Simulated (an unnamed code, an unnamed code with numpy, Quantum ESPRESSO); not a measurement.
# Quantum ESPRESSO and the unnamed code on the carriers of NaHO, part 2 of 2

Aim: do two plane-wave programs agree on the gap, masses and deformation potentials of NaHO?

Quantum ESPRESSO 7.5 and the unnamed code; DFT PBEsol, scalar-relativistic, plane waves, GBRV ultrasoft pseudopotentials (the session's first sound run).

So far, gap on the ground-state mesh (eV): step 2 (ground state, Quantum ESPRESSO) 3.36; step 9 (bands over the whole zone, the unnamed code, PBEsol) 3.38; step 10 (effective masses, the unnamed code, PBEsol) 3.38.

## 11. Transport from the interpolated bands, the unnamed code

This step: DFT PBEsol, scalar-relativistic, plane waves, PAW (unnamed code with numpy post-processing).

Numbers from this step:

- hole density-of-states mass at 300 K: 8.28 m_e, all valleys
- electron density-of-states mass at 300 K: 0.433 m_e, all valleys; rough where light
- gap used: 3.382 eV

Mean of the diagonal. Table of Seebeck coefficient by n-type doping:

```
n-type doping (cm^-3)  300 K (μV/K)  600 K (μV/K)  900 K (μV/K)
               1.0e17          -584          -675          -729
               1.0e18          -386          -477          -531
               3.0e18          -294          -383          -436
               1.0e19          -197          -282          -334
               3.0e19             -          -195          -244
               1.0e20             -          -113          -153
               3.0e20         -31.7         -60.4           -88
               1.0e21         -11.6         -29.4           -44
```

Mean of the diagonal. The Seebeck coefficient by p-type doping:

```
p-type doping (cm^-3)  300 K (μV/K)  600 K (μV/K)  900 K (μV/K)
               1.0e17           966          1054          1095
               1.0e18           768           855           897
               3.0e18           673           761           802
               1.0e19           570           657           698
               3.0e19           475           562           604
               1.0e20           373           459           500
               3.0e20           281           365           406
               1.0e21           188           264           303
```

Settings: bands on 12×12×12 points, 1105 star functions (5 a point), sums on 63×63×63; no shift of the gap.

The thermal density-of-states mass of electrons, 0.43 mₑ, agrees with 0.43 mₑ from the curvature and the valley count.

## 12. Deformation potentials, the unnamed code

This step gave:

```yaml
modulus_for_uniform_scaling_voigt: 31.7 GPa
conduction_volume_potential: -1.942 eV, from the deepest semicore band
valence_volume_potential: 1.606 eV, from the deepest semicore band
longitudinal_constants: 35.2, 35.2, 48.8 GPa, along x, y and z of the run's Cartesian frame, ions relaxed
effective_acoustic_potentials: 1.87, 1.73 eV, electrons and holes, as the scattering model takes them: the volume part, with a shear part where a uniaxial potential or b and d were obtained; below cubic symmetry the r.m.s. over the strain directions that were run, each counted once
bulk_modulus: 30.8 GPa
volume_deformation_potential_of_the_gap: -3.548 eV, dE_gap/dlnV
pressure_coefficient_of_the_gap: 109.8 meV/GPa
```

Central differences at +-0.005; hydro per unit volume strain; mean over a degenerate set; potential at the nuclei: smooth potential under a Gaussian of 0.2 Å, mean over atoms; neither reference gives absolute potentials. Deformation, by row:

```
strain        band  point  kx (Å⁻¹)  ky (Å⁻¹)  kz (Å⁻¹)  dE/d(strain), from the electrostatic potential at the nuclei (eV)  the same from the deepest semicore band (eV)  lowest branch less the mean (eV)  highest branch less the mean (eV)
 hydro  conduction      Γ         0         0         0                                                             -3.618                                        -1.942                                 -                                  -
 hydro     valence      Γ         0         0         0                                                             -0.069                                         1.606                                 0                                  0
    xx  conduction      Γ         0         0         0                                                             -4.054                                        -1.783                                 -                                  -
    xx     valence      Γ         0         0         0                                                             -0.089                                         2.182                            -0.729                              0.729
    zz  conduction      Γ         0         0         0                                                             -2.543                                        -1.948                                 -                                  -
    zz     valence      Γ         0         0         0                                                              0.224                                         0.819                                 0                                  0
```

One per cent more volume, by uniform scaling, moves the gap of 3.38 eV by -35 meV.

## 13. Zone-centre phonons and dielectric response, the unnamed code

Phonons follow from the second derivative of the energy, found here by linear response.

This step: DFT PBEsol, scalar-relativistic, plane waves, PAW (unnamed code).

input.yaml

```yaml
crystal:
  lattice:
    - [1.8785857217, 1.0846019721, 2.464247076]
    - [-1.8785857217, 1.0846019721, 2.464247076]
    - [0.0, -2.1692039443, 2.464247076]
  atoms:
    - { symbol: Na, position: [0.0188133632, 0.0188133632, 0.0188133632] }
    - { symbol: H, position: [0.6130442158, 0.6130442158, 0.6130442158] }
    - { symbol: O, position: [0.481347421, 0.481347421, 0.481347421] }
kpoints:
  mp_grid: { grid: [9, 9, 9] }
hamiltonian:
  xc: pbesol
scf:
  occupations: { method: fixed }
output:
  eigenvalues: true
phonons:
  method: dfpt
  dielectric: true
  rigid_motions: translations
```

Started as:

```
dft run input.yaml --threads 4 --pin off --max-ram 9216MiB --backend cpu --events-out ev --progress --plain --runs-dir out
```

Elapsed: 12 s, on 4 threads of Arm Neoverse V2, shared host; peak memory 0.51 GiB; 46 s of CPU time.

This step gave:

| Item | Value |
| --- | --- |
| VBM k | 0, 0, 0 |
| CBM k | 0, 0, 0 |
| point group | 3m |

ε∞:

```
2.56 0.00 0.00
0.00 2.56 0.00
0.00 0.00 2.37
```

ε₀ (ions relaxed, fixed cell):

```
 9.55  0.00  0.00
 0.00  9.55  0.00
 0.00  0.00 11.30
```

Born charge (rows field, columns displacement) (e), principal values of the symmetric part by kind of site:

```
atom  atoms with these values    low  middle   high   mean
 Na1                        1   1.01    1.02   1.02   1.01
  H2                        1   0.12    0.36   0.36   0.28
  O3                        1  -1.38   -1.38  -1.13  -1.30
```

In full for O3:

```
-1.38  0.00  0.00
 0.00 -1.38  0.00
 0.00  0.00 -1.13
```

The ions raise the dielectric constant from 2.50 to 10.1, as means over the axes. At Γ itself the modes leave out the LO-TO term; with it the longitudinal polar modes lie above their transverse partners.

## 14. Results

```yaml
gap: 3.36 (Quantum ESPRESSO), 3.38 (unnamed code) eV
electron_conductivity_mass: 0.428 (Quantum ESPRESSO), 0.43 (unnamed code) mₑ
seebeck_n_type_1e19_cm_minus3_300_k: -196 (Quantum ESPRESSO), -197 (unnamed code) µV/K
seebeck_p_type_1e19_cm_minus3_300_k: 565 (Quantum ESPRESSO), 570 (unnamed code) µV/K
volume_deformation_potential_of_the_gap: -3.47 (Quantum ESPRESSO), -3.55 (unnamed code) eV
pressure_coefficient_of_the_gap: 103 (Quantum ESPRESSO), 110 (unnamed code) meV/GPa
bulk_modulus: 32.2 (Quantum ESPRESSO), 30.8 (unnamed code) GPa
eps_infinity: 2.51 (Quantum ESPRESSO), 2.50 (unnamed code)
static_dielectric_constant: 9.77 (Quantum ESPRESSO), 10.1 (unnamed code)
```

**Reading.** The gaps differ by 25 meV. Among the quantities of the table that exceed 0.2 in their units, and the masses, the largest relative difference is in the pressure coefficient of the gap (6 %), and the median over these 9 is 0.9 %. The programs use different potentials, which explains part of the differences. Potentials of a single edge depend on each program's reference level, so only differences of edges are ranked here. The runs shown took CPU time: 59 s in the unnamed code, on shared hosts. The structure was relaxed in Quantum ESPRESSO beforehand. The strained runs behind the potentials are not shown. Semilocal functionals usually give gaps that are too small, and light masses that are too light along with them. An elastic constant combination is negative: this structure is mechanically unstable. Heavy hole masses rest on level differences of a few meV, which the changing plane-wave count disturbs at this cutoff; they can be off by a quarter. Below cubic symmetry pressure strains the axes unequally, so the pressure coefficient is built from the potentials along the axes and differs from −a/B.

[Launcher and loader lines and one remark on files are left out of these logs.]

[Logs are printed without paths, hosts, clocks, repeated set-up lines and the standing remarks that a program may print on its own settings, such as how far it seeks lower states.]

[Hosts, paths, dates, database ids (printed as entryN), source tags and the programs' standing remarks are cut or masked in the printed files.]
